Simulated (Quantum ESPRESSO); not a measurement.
# ZnSe (F-43m): thermal conductivity from displaced supercells, part 4 of 5

Aim: the lattice thermal conductivity of ZnSe, from forces on displaced supercells.

Experimental results on record:
- thermal conductivity 19 W/m/K near room temperature (given in “Combining the AFLOW GIBBS and Elastic Libraries to efficiently and robustly screen thermo-mechanical properties of solids”, 2017, arXiv:1611.05714)

Quantum ESPRESSO 7.5; DFT LDA, scalar-relativistic, plane waves, GBRV ultrasoft pseudopotentials.

So far. Step 3 (Relaxation): After the last step pw.x solved the final cell once more on a basis chosen for it, which moves the energy without moving the atoms. Step 4 (Self-consistent run): On a basis chosen for the relaxed cell the pressure is 0.051 GPa, small enough for phonons. The relaxed cell has a = 5.563 Å (conventional setting).

### Step 5. Born charges and dielectric tensor

In a polar crystal the Born charges and ε∞ give the long-range dipole term that a finite supercell misses. They are those of this k-mesh and were not tested on a denser one; where the gap is small they converge slowly, and the LO modes with them.

Contents of ph.in:

```
phonons
 &inputph
    prefix='x',
    outdir='./tmp',
    fildyn='x.dyn',
    tr2_ph=1.0d-18,
    epsil=.true.,
 /
0.000000000 0.000000000 0.000000000
```

Contents of scf.in:

```
 &control
    calculation='scf',
    prefix='x',
    outdir='./tmp',
    pseudo_dir='./pseudo',
    tprnfor=.true.,
    tstress=.true.,
 /
 &system
    ibrav=0,
    nat=2,
    ntyp=2,
    ecutwfc=45.0,
    ecutrho=270.0,
    occupations='fixed',
    nbnd=15,
 /
 &electrons
    conv_thr=1.0d-12,
    mixing_beta=0.7,
    electron_maxstep=100,
 /
ATOMIC_SPECIES
 Zn     65.3800  Zn.upf
 Se     78.9710  Se.upf
CELL_PARAMETERS angstrom
     0.000000000    2.781582612    2.781582612
     2.781582612    0.000000000    2.781582612
     2.781582612    2.781582612    0.000000000
ATOMIC_POSITIONS crystal
 Zn     0.000000000   0.000000000   0.000000000
 Se     0.250000000   0.250000000   0.250000000
K_POINTS automatic
 8 8 8 0 0 0
```

On the command line:

```
$ OMP_NUM_THREADS=1 mpirun -n 8 ph.x -nk 8 -in ph.in > ph.out
```

The log of the run:

```text
[banner, memory and clock lines left out]
Program PHONON v.7.5

     ./tmp/x.save/

     IMPORTANT: XC functional enforced from input :
     Exchange-correlation= PZ
                           (   1   1   0   0   0   0   0)
     Any further DFT definition will be discarded
     Please, verify this is what you really want

     G-vector sticks info

     Reading collected, re-writing distributed wavefunctions in ./tmp/

     Number and degeneracy of irreps per q-point
       N         xq(1)         xq(2)         xq(3)   N irreps
       1   0.000000000   0.000000000   0.000000000       2
        3   3

     Calculation of q =    0.0000000   0.0000000   0.0000000

     phonons

     bravais-lattice index     =            0
     lattice parameter (alat)  =       7.4337  a.u.
     unit-cell volume          =     290.4708 (a.u.)^3
     number of atoms/cell      =            2
     number of atomic types    =            2
     kinetic-energy cut-off    =      45.0000  Ry
     charge density cut-off    =     270.0000  Ry
     convergence threshold     =      1.0E-18
     beta                      =       0.7000
     number of iterations used =            4
     Exchange-correlation= PZ
                           (   1   1   0   0   0   0   0)

     celldm(1)=    7.43371  celldm(2)=    0.00000  celldm(3)=    0.00000
     celldm(4)=    0.00000  celldm(5)=    0.00000  celldm(6)=    0.00000

     crystal axes: (cart. coord. in units of alat)
               a(1) = (  0.0000  0.7071  0.7071 )
               a(2) = (  0.7071  0.0000  0.7071 )
               a(3) = (  0.7071  0.7071  0.0000 )

     reciprocal axes: (cart. coord. in units 2 pi/alat)
               b(1) = ( -0.7071  0.7071  0.7071 )
               b(2) = (  0.7071 -0.7071  0.7071 )
               b(3) = (  0.7071  0.7071 -0.7071 )

     Atoms inside the unit cell:

     Cartesian axes

     site n.  atom      mass           positions (alat units)
        1  Zn     65.3800   tau(    1) = (    0.00000    0.00000    0.00000  )
        2  Se     78.9710   tau(    2) = (    0.35355    0.35355    0.35355  )

     Computing dynamical matrix for
                    q = (   0.0000000   0.0000000   0.0000000 )

     25 Sym.Ops. (with q -> -q+G )

     G cutoff =  377.9338  (  21883 G-vectors)     FFT grid: ( 40, 40, 40)
     G cutoff =  251.9558  (  11791 G-vectors)  smooth grid: ( 32, 32, 32)
     number of k points=    29
                       cart. coord. in units 2pi/alat
        k(    1) = (   0.0000000   0.0000000   0.0000000), wk =   0.0039062
        k(    2) = (   0.0883883   0.0883883  -0.0883883), wk =   0.0312500
        k(    3) = (   0.1767767   0.1767767  -0.1767767), wk =   0.0312500
        k(    4) = (   0.2651650   0.2651650  -0.2651650), wk =   0.0312500
        k(    5) = (  -0.3535534  -0.3535534   0.3535534), wk =   0.0156250
        k(    6) = (   0.1767767   0.0000000   0.0000000), wk =   0.0234375
        k(    7) = (   0.2651650   0.0883883  -0.0883883), wk =   0.0937500
        k(    8) = (   0.3535534   0.1767767  -0.1767767), wk =   0.0937500
        k(    9) = (  -0.2651650  -0.4419417   0.4419417), wk =   0.0937500
        k(   10) = (  -0.1767767  -0.3535534   0.3535534), wk =   0.0937500
        k(   11) = (  -0.0883883  -0.2651650   0.2651650), wk =   0.0937500
        k(   12) = (   0.0000000  -0.1767767   0.1767767), wk =   0.0468750
        k(   13) = (   0.3535534   0.0000000   0.0000000), wk =   0.0234375
        k(   14) = (   0.4419417   0.0883883  -0.0883883), wk =   0.0937500
        k(   15) = (  -0.1767767  -0.5303301   0.5303301), wk =   0.0937500
        k(   16) = (  -0.0883883  -0.4419417   0.4419417), wk =   0.0937500
[...]
k(   22) = (   0.3535534   0.1767767   0.0000000), wk =   0.0937500
        k(   23) = (  -0.2651650  -0.4419417   0.6187184), wk =   0.1875000
        k(   24) = (  -0.1767767  -0.3535534   0.5303301), wk =   0.0937500
        k(   25) = (  -0.1767767  -0.5303301   0.7071068), wk =   0.0937500
        k(   26) = (  -0.0883883  -0.4419417   0.6187184), wk =   0.1875000
        k(   27) = (   0.0000000  -0.3535534   0.5303301), wk =   0.0937500
        k(   28) = (  -0.7071068   0.1767767  -0.0000000), wk =   0.0468750
        k(   29) = (  -0.7071068   0.3535534   0.0000000), wk =   0.0234375

     PseudoPot. # 1 for Zn read from file:
     ./pseudo/Zn.upf
     Pseudo is Ultrasoft, Zval = 20.0
     Using radial grid of  943 points,  6 beta functions with:
                l(1) =   0
                l(2) =   0
                l(3) =   1
                l(4) =   1
                l(5) =   2
                l(6) =   2
     Q(r) pseudized with  8 coefficients,  rinner =    1.100   1.100   1.100
                                                       1.100   1.100

     PseudoPot. # 2 for Se read from file:
     ./pseudo/Se.upf
     Pseudo is Ultrasoft + core correction, Zval =  6.0
     Using radial grid of  877 points,  6 beta functions with:
                l(1) =   0
                l(2) =   0
                l(3) =   1
                l(4) =   1
                l(5) =   2
                l(6) =   2
     Q(r) pseudized with  8 coefficients,  rinner =    1.300   1.300   1.300
                                                       1.300   1.300

     Mode symmetry, T_d (-43m)  point group:

     Electric field:
     Dielectric constant
     Born effective charges as d Force / d E

     Atomic displacements:
     There are    2 irreducible representations

     Representation     1      3 modes -  To be done

     Representation     2      3 modes -  To be done

     Alpha used in Ewald sum =   2.6000

     Electric Fields Calculation

      thresh= 1.000E-02 alpha_mix =  0.700 |ddv_scf|^2 =  1.888E-07

      thresh= 4.345E-05 alpha_mix =  0.700 |ddv_scf|^2 =  9.757E-09

      thresh= 9.878E-06 alpha_mix =  0.700 |ddv_scf|^2 =  1.014E-10

      thresh= 1.007E-06 alpha_mix =  0.700 |ddv_scf|^2 =  1.761E-12

      thresh= 1.327E-07 alpha_mix =  0.700 |ddv_scf|^2 =  8.138E-14

      thresh= 2.853E-08 alpha_mix =  0.700 |ddv_scf|^2 =  1.551E-16

      thresh= 1.245E-09 alpha_mix =  0.700 |ddv_scf|^2 =  8.667E-18

      thresh= 2.944E-10 alpha_mix =  0.700 |ddv_scf|^2 =  1.673E-20

     End of electric fields calculation

          Dielectric constant in cartesian axis

          (       8.363801229       0.000000000       0.000000000 )
          (       0.000000000       8.363801229      -0.000000000 )
          (       0.000000000      -0.000000000       8.363801229 )

          Effective charges (d Force / dE) in cartesian axis without acoustic sum rule applied (asr)

           atom    1  Zn    Mean Z*:        1.97650
      Ex  (        1.97650       -0.00000       -0.00000 )
      Ey  (       -0.00000        1.97650       -0.00000 )
      Ez  (       -0.00000       -0.00000        1.97650 )
           atom    2  Se    Mean Z*:       -2.03185
      Ex  (       -2.03185       -0.00000        0.00000 )
      Ey  (        0.00000       -2.03185       -0.00000 )
      Ez  (       -0.00000       -0.00000       -2.03185 )

          Effective charges Sum: Mean:       -0.05534
             -0.05534       -0.00000       -0.00000
             -0.00000       -0.05534       -0.00000
             -0.00000       -0.00000       -0.05534

          Effective charges (d Force / dE) in cartesian axis with asr applied:
           atom    1  Zn    Mean Z*:        2.00418
      E*x (        2.00418       -0.00000       -0.00000 )
      E*y (       -0.00000        2.00418       -0.00000 )
      E*z (       -0.00000        0.00000        2.00418 )
           atom    2  Se    Mean Z*:       -2.00418
      E*x (       -2.00418        0.00000        0.00000 )
      E*y (        0.00000       -2.00418        0.00000 )
      E*z (        0.00000       -0.00000       -2.00418 )

     Representation #   1 modes #   1   2   3

     Self-consistent Calculation

      thresh= 1.000E-02 alpha_mix =  0.700 |ddv_scf|^2 =  8.007E-08

      thresh= 2.830E-05 alpha_mix =  0.700 |ddv_scf|^2 =  3.822E-09

      thresh= 6.182E-06 alpha_mix =  0.700 |ddv_scf|^2 =  2.608E-10

      thresh= 1.615E-06 alpha_mix =  0.700 |ddv_scf|^2 =  1.348E-12

      thresh= 1.161E-07 alpha_mix =  0.700 |ddv_scf|^2 =  1.053E-14

      thresh= 1.026E-08 alpha_mix =  0.700 |ddv_scf|^2 =  2.491E-16

      thresh= 1.578E-09 alpha_mix =  0.700 |ddv_scf|^2 =  1.182E-17

      thresh= 3.438E-10 alpha_mix =  0.700 |ddv_scf|^2 =  4.160E-20

     End of self-consistent calculation

     Convergence has been achieved

     Representation #   2 modes #   4   5   6

     Self-consistent Calculation

      thresh= 1.000E-02 alpha_mix =  0.700 |ddv_scf|^2 =  1.033E-05

      thresh= 3.213E-04 alpha_mix =  0.700 |ddv_scf|^2 =  1.251E-07

      thresh= 3.537E-05 alpha_mix =  0.700 |ddv_scf|^2 =  4.674E-09

      thresh= 6.836E-06 alpha_mix =  0.700 |ddv_scf|^2 =  7.594E-11

      thresh= 8.714E-07 alpha_mix =  0.700 |ddv_scf|^2 =  1.573E-12

      thresh= 1.254E-07 alpha_mix =  0.700 |ddv_scf|^2 =  7.201E-15

      thresh= 8.486E-09 alpha_mix =  0.700 |ddv_scf|^2 =  2.956E-16

      thresh= 1.719E-09 alpha_mix =  0.700 |ddv_scf|^2 =  3.200E-18

      thresh= 1.789E-10 alpha_mix =  0.700 |ddv_scf|^2 =  1.768E-20

     End of self-consistent calculation

     Convergence has been achieved

     Number of q in the star =    1
     List of q in the star:
          1   0.000000000   0.000000000   0.000000000

          Dielectric constant in cartesian axis

          (       8.363801229       0.000000000       0.000000000 )
          (       0.000000000       8.363801229      -0.000000000 )
          (       0.000000000      -0.000000000       8.363801229 )

          Effective charges (d Force / dE) in cartesian axis without acoustic sum rule applied (asr)

           atom    1  Zn    Mean Z*:        1.97650
      Ex  (        1.97650       -0.00000       -0.00000 )
      Ey  (       -0.00000        1.97650       -0.00000 )
      Ez  (       -0.00000       -0.00000        1.97650 )
           atom    2  Se    Mean Z*:       -2.03185
      Ex  (       -2.03185       -0.00000        0.00000 )
      Ey  (        0.00000       -2.03185       -0.00000 )
      Ez  (       -0.00000       -0.00000       -2.03185 )

          Effective charges Sum: Mean:       -0.05534
             -0.05534       -0.00000       -0.00000
             -0.00000       -0.05534       -0.00000
             -0.00000       -0.00000       -0.05534

          Effective charges (d Force / dE) in cartesian axis with asr applied:
           atom    1  Zn    Mean Z*:        2.00418
      E*x (        2.00418       -0.00000       -0.00000 )
      E*y (       -0.00000        2.00418       -0.00000 )
      E*z (       -0.00000        0.00000        2.00418 )
           atom    2  Se    Mean Z*:       -2.00418
      E*x (       -2.00418        0.00000        0.00000 )
      E*y (        0.00000       -2.00418        0.00000 )
      E*z (        0.00000       -0.00000       -2.00418 )

     Diagonalizing the dynamical matrix

     q = (    0.000000000   0.000000000   0.000000000 )

 **************************************************************************
     freq (    1) =      -0.239170 [THz] =      -7.977860 [cm-1]
     freq (    2) =      -0.239170 [THz] =      -7.977860 [cm-1]
     freq (    3) =      -0.239170 [THz] =      -7.977860 [cm-1]
     freq (    4) =       6.584517 [THz] =     219.635853 [cm-1]
     freq (    5) =       6.584517 [THz] =     219.635853 [cm-1]
     freq (    6) =       6.584517 [THz] =     219.635853 [cm-1]
 **************************************************************************

     Mode symmetry, T_d (-43m)  point group:

     freq (   1-   3) =         -8.0  [cm-1]   --> T_2  G_15 P_4   I+R
     freq (   4-   6) =        219.6  [cm-1]   --> T_2  G_15 P_4   I+R
```

Wall time 63 s (8 MPI ranks of Arm Neoverse V1, shared host).

Numbers from this step:

| Quantity | Value |
| --- | --- |
| Γ frequencies | -7.98, -7.98, -7.98, 219.6, 219.6, 219.6 cm⁻¹ (negative: imaginary) |
| Γ symmetry | T_2 G_15 P_4 I+R, T_2 G_15 P_4 I+R, T_2 G_15 P_4 I+R, T_2 G_15 P_4 I+R, T_2 G_15 P_4 I+R, T_2 G_15 P_4 I+R |

ε∞:

```
8.36 0.00 0.00
0.00 8.36 0.00
0.00 0.00 8.36
```

Born charge (rows field, columns displacement), before the sum rule (e), principal values of the symmetric part by kind of site:

```tsv
atom	atoms with these values	low	middle	high	mean
Zn1	1	1.98	1.98	1.98	1.98
Se2	1	-2.03	-2.03	-2.03	-2.03
```

In full for Se2:

```
-2.03  0.00  0.00
 0.00 -2.03  0.00
 0.00  0.00 -2.03
```

The Born charges sum to zero within 0.055 e; the rest is removed before use. Acoustic frequencies in this log differ from zero by the error of the sum rule, which ph.x does not impose.

(Continued in part 5 of 5.)

[Logs are printed without paths, hosts, clocks, repeated set-up lines and the standing remarks that a program may print on its own settings, such as how far it seeks lower states.]

[Hosts, paths, dates, database ids (printed as entryN), source tags and the programs' standing remarks are cut or masked in the printed files.]

[A step with changed settings may run another functional than the one named; its input shows which.]

[Of the runs on displaced cells, only some may be shown.]
